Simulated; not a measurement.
# SiO2 (P3_121): Nb_Si, q = +1, part 2 of 2

How does the lattice of SiO2 (P3_121) respond to Nb_Si at charge +1, and which states lie at the filling edge? The model is a cell of 72 host atoms with 1 Si taken out and 1 Nb put in.

Plane-wave PAW DFT, r2SCAN; relaxation and single points of a defect supercell at fixed charge in a uniform background.

So far: Set-up; Relaxation, r2SCAN.

## Step 3: Levels and charges at this geometry

Level of this step: plane-wave PAW DFT, r2SCAN; single point of a charged defect supercell on the structure relaxed with r2SCAN; PAW set soft_1.

Defect states can disperse in a cell of this size, so the energy is taken again at a 2×2×2 shifted mesh, on the relaxed structure. This run also reports how far each state near the gap is spread.

The sampling is now a 2×2×2 shifted mesh.

The input, qp1.point/input.yaml:

```yaml
crystal:
  checkpoint: "../qp1.relax.run"
  host: checkpoint
total_charge: 1
basis:
  ecutwfc: 500
  xc_grid: 2
hamiltonian:
  xc: r2scan
  pseudopotentials: { kind: paw, paw: { folder: soft_1 } }
kpoints:
  mp_grid: { grid: [2, 2, 2], shift: [0.5, 0.5, 0.5] }
scf:
  occupations: { method: fermi_dirac, width: 0.01 }
  max_iter: 80
output:
  forces: true
  eigenvalues: true
  charged_corrections:
    epsilon: [2.49, 2.49, 2.52]
    static_epsilon: [4.64, 4.64, 4.86]
    defect_position: [0.265514, 0.265514, 0.5]
  eigenstates: { localisation: true }
  populations: true
checkpoint:
  read: "../qp1.relax.run"
  write: "../qp1.point.run"
  compress: false
  write_wavefunctions: false
  write_every: 100000
```

Command:

```sh
> dft run input.yaml --threads 4 --pin off --max-ram 15073MiB --backend cpu --events-out ev --progress --plain --runs-dir out
```

Numbers of over 12 decimals in the logs are rounded to 6 here.

The program printed:

```text
[...]
crystal.checkpoint: the structure is that of <dir>, a `relax` run, at its step 6: its result, under r2scan at a charge of 1 e; 72 atoms read, 0 with a starting moment; crystal.structure_sha256 for this input is
[...]
Crystal: 72 atoms, lattice volume = 908.797 Å³
Basis set: ecut = 500 eV, 23025 PW (Γ), exchange–correlation on 144×144×160 points (8 copies of the dense FFT grid, shifted against one another)
Bands: 268, of which v1, the nominal top of the filled ones, is band 196 counted from 1 (195 counted from 0)
Symmetry: 1 space group operations
[...]
k-points: 4 of 8 (time reversal used)
[...]
Stability of the state it starts from, as read at its close in the unpolarized treatment: not read negative (Ritz values of 1 − χ₀K, real part plus size of imaginary part, from 0.95 to 1.2, by its mixing steps under no symmetry)
[...]
SCF iter   4: F=-46650.894865 eV  HF=-46650.894865 eV  |F-HF|=6.30e-9  |Δ(HF+E_count)|=   6.71e-8  Δρ=2.47e-6  dr2=5.50e-8  dr2_τ=6.75e-9  ethr=2.55e-11  ⟨swp⟩=7.0  Hψ=5199  notcnv=0
SCF 1 converged in 4 iterations: F = -46650.894865 eV  dr2 = 5.50e-8
[...]
SCF converged after 4 iterations
Free energy (F): -46650.894865 eV
[...]
Internal energy: -46650.894865 eV  (E = F + TS)
E sigma→0 (E₀):  -46650.894865 eV
Fermi energy:    4.589197 eV
[...]
--- Forces (eV/Å), atoms counted from 1 ---
  atom   1  Si    -0.00065755    -0.00139233    -0.00068179
  atom   2  Si    -0.00231530    -0.00113060    -0.00143854
  [... 1 atom left out ...]
  atom   4  O      0.00871515    -0.00197570     0.01033672
  [... 4 atoms left out ...]
  atom   9  O      0.00701070    -0.00214079    -0.00412255
  atom  10  Nb    -0.00799087    -0.01141892    -0.00054135
  [... 1 atom left out ...]
  atom  12  Si     0.00034732    -0.00233769     0.00254640
  [... 1 atom left out ...]
  atom  14  O     -0.00397968     0.00457246     0.00414128
  [... 1 atom left out ...]
  atom  16  O     -0.00517640     0.00633747    -0.01118612
  [... 13 atoms left out ...]
  atom  30  Si    -0.00232284    -0.00128327     0.00543962
  [... 7 atoms left out ...]
  atom  38  Si     0.00007664    -0.00217834    -0.00508131
  [... 6 atoms left out ...]
  atom  45  O     -0.00080996    -0.00025240     0.00087294
  [... 27 atoms left out ...]
  max |Σ_I F_I| component: 8.30e-4 eV/Å
[...]
F Makov-Payne    = n/a  (the rows are of the electrons' constant alone; dft place-levels tells what screens the charge)
[...]
--- Band table (eV) ---
[...]
[... further k-points left out ...]
--- Löwdin populations: 72 sites ---
  site symbol       q [e]
     0     Si      2.1922
     1     Si      2.2105
  [... 1 atom left out ...]
     3      O      6.6325
  [... 4 atoms left out ...]
     8      O      6.6295
     9     Nb     11.1916
  [... 1 atom left out ...]
    11     Si      2.2106
  [... 1 atom left out ...]
    13      O      6.6294
  [... 1 atom left out ...]
    15      O      6.6325
  [... 13 atoms left out ...]
    29     Si      2.2110
  [... 7 atoms left out ...]
    37     Si      2.2110
  [... 6 atoms left out ...]
    44      O      6.7882
  [... 27 atoms left out ...]
  spilling = 0.013114 (of n_electrons = 392.000000)
```

The job ended after 39 s (4 threads of Intel Xeon 6975P-C (Granite Rapids), shared host; peak memory 5.6 GiB).

Under r2SCAN at a 2×2×2 shifted mesh the largest force component on this structure is 0.01 eV/Å.

States next to the filling edge at the first k-point, on the run's own zero (eigenstates.tsv). The participation number counts the atoms that a state is spread over, of 72; bands count from 0.

| spin | band | energy (eV) | occupation | participation | largest share on | share |
| --- | --- | --- | --- | --- | --- | --- |
| both | 190 | 2.120 | 2.00 | 34.3 | O72 | 0.06 |
| both | 191 | 2.174 | 2.00 | 29.7 | O23 | 0.08 |
| both | 192 | 2.202 | 2.00 | 29.9 | O41 | 0.08 |
| both | 193 | 2.231 | 2.00 | 29.0 | O53 | 0.06 |
| both | 194 | 2.255 | 2.00 | 34.4 | O63 | 0.07 |
| both | 195 | 2.277 | 2.00 | 22.7 | O67 | 0.10 |
| both | 196 | 6.895 | 0.00 | 2.4 | Nb10 | 0.62 |
| both | 197 | 6.923 | 0.00 | 2.4 | Nb10 | 0.62 |
| both | 198 | 8.302 | 0.00 | 2.9 | Nb10 | 0.56 |
| both | 199 | 8.583 | 0.00 | 2.9 | Nb10 | 0.56 |
| both | 200 | 8.694 | 0.00 | 3.0 | Nb10 | 0.55 |

Under r2SCAN at the first k-point of a 2×2×2 shifted mesh, the highest filled state is spread over 23 of 72 atoms, and the lowest empty one, 4.62 eV above it, is spread over 2 of 72 atoms.

Valence electrons by atom (Löwdin), nearest atoms first, with the excess over far atoms of the same element, which can also hold differences between inequivalent host sites (the log counts sites from 0):

| atom | distance from the centre (Å) | electrons | excess |
| --- | --- | --- | --- |
| Nb10 | 0.12 | 11.192 | - |
| O4 | 1.76 | 6.632 | -0.154 |
| O16 | 1.77 | 6.633 | -0.154 |
| O14 | 1.90 | 6.629 | -0.157 |
| O9 | 1.91 | 6.630 | -0.157 |
| Si2 | 3.19 | 2.211 | 0.017 |
| Si12 | 3.20 | 2.211 | 0.017 |
| Si30 | 3.29 | 2.211 | 0.017 |

## Step 4: Results

```yaml
charge: +1
total_moment: none, the run has no spin polarisation
energy_gained_in_the_first_finished_relaxation_of_this_state_as_set_up: 11.29 eV, from the randomly displaced start
largest_displacement_from_the_ideal_sites: 0.30 Å
neighbours_of_nb10: O 1.83, O 1.83, O 1.84, O 1.84, Si 3.26, Si 3.26, Si 3.26, Si 3.26 Å
move_of_nb10_off_its_site: 0.12 Å
highest_filled_state_at_the_first_k_point: spread over 23 of 72 atoms
lowest_empty_state_at_the_first_k_point: 4.62 eV above it, spread over 2 of 72 atoms
```

What this shows: At charge +1 the cell relaxes by 11.29 eV from its start (a figure that depends in part on that start) in its first finished relaxation; after the last one (r2SCAN) atoms stand up to 0.30 Å from the ideal sites; at the first k-point the highest filled state is spread over 23 of 72 atoms and the lowest empty one lies 4.62 eV above it. The energy fell by 11.285 eV from the randomly displaced start; against the sites as typed, O9 ends farthest off, by 0.30 Å, once the mean shift is taken out. Limits: r2SCAN makes the gap too small and tends to spread out bound carriers.

[Logs are printed without paths, hosts, clocks, repeated set-up lines and the standing remarks that a program may print on its own settings, such as how far it seeks lower states.]

[Hosts, paths, dates, database ids (printed as entryN), source tags and the programs' standing remarks are cut or masked in the printed files.]

[A defect's name tells the site on which it was built; relaxed atoms can leave that site.]

[For some hosts the program warned that the k-mesh of the response run may be too coarse for force constants and the static dielectric constant; such warnings are not shown here.]
